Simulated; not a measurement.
## CaF2 (Fm-3m): refractive index against wavelength

The refractive index of CaF2 (Fm-3m) below the direct gap (7.56 eV on the mesh) is read from one computed spectrum, n = √(Re ε).

Symmetry: Fm-3m, No. 225, cubic system. The conventional cell has a = 5.462 Å, b = 5.462 Å, c = 5.462 Å, α = 90.00°, β = 90.00°, γ = 90.00°. Ca on site a has 8 F at 2.37 Å as nearest neighbours. F on site c is surrounded by 4 Ca at 2.37 Å.

Method: PBE, independent particles, k-mesh 10×10×10 with interpolation inside its cells, Gaussian parameter 0.15 eV.

Launch of the response step: `dft run input.yaml --threads 4 --pin off --max-ram 8192MiB --backend cpu --events-out ev --progress --plain --runs-dir out`. The run took 3 s, on 4 threads of Intel(R) Xeon(R) Platinum 8488C (Sapphire Rapids) (shared host).

| wavelength (nm) | photon energy E (eV) | n |
| --- | --- | --- |
| 532 | 2.331 | 1.5541 |
| 450 | 2.755 | 1.5601 |
| 405 | 3.061 | 1.5653 |
| 365 | 3.397 | 1.5719 |
| 308 | 4.025 | 1.5868 |
| 266 | 4.661 | ? |
| 248 | 4.999 | 1.6190 |

In the single-oscillator model n² − 1 = E₀E_d/(E₀² − E²), so 1/(n² − 1) = E₀/E_d − E²/(E₀E_d) is linear in E².

Working, on the rows shown:

| x = E² (eV²) | y = 1/(n² − 1) |
| --- | --- |
| 5.43137 | 0.706601 |
| 7.59115 | 0.697393 |
| 9.37179 | 0.689577 |
| 11.5384 | 0.67987 |
| 16.2043 | 0.65879 |
| 24.9936 | 0.616842 |

Means: x̄ = 12.522, ȳ = 0.67485. Σ(x − x̄)(y − ȳ) = -1.17, Σ(x − x̄)² = 254.6. Slope = -1.17 / 254.6 = -0.004597; intercept = ȳ − slope · x̄ = 0.7324. Turned back into n, the line misses the rows shown by at most 0.00063.

Problem. Predict the last column of the withheld row from the fit.

Solution. At x = 21.725 the line gives y = 0.63254, that is 1.6065. The run gave 1.6064, so the interpolation is off by 0.00013, 0.2 % of the range in the table.

Refitted with all rows, the slope is -0.004593 and the intercept 0.73237. These give E₀ = √(intercept/−slope) = 12.63 eV and E_d = E₀/intercept = 17.2 eV; E₀ is 1.7 times the direct gap. The electronic limit at long wavelengths, without lattice vibrations, is n = √(1 + 1/intercept) = 1.538. Excitons are left out and so are local fields; PBE gaps are as a rule too small.
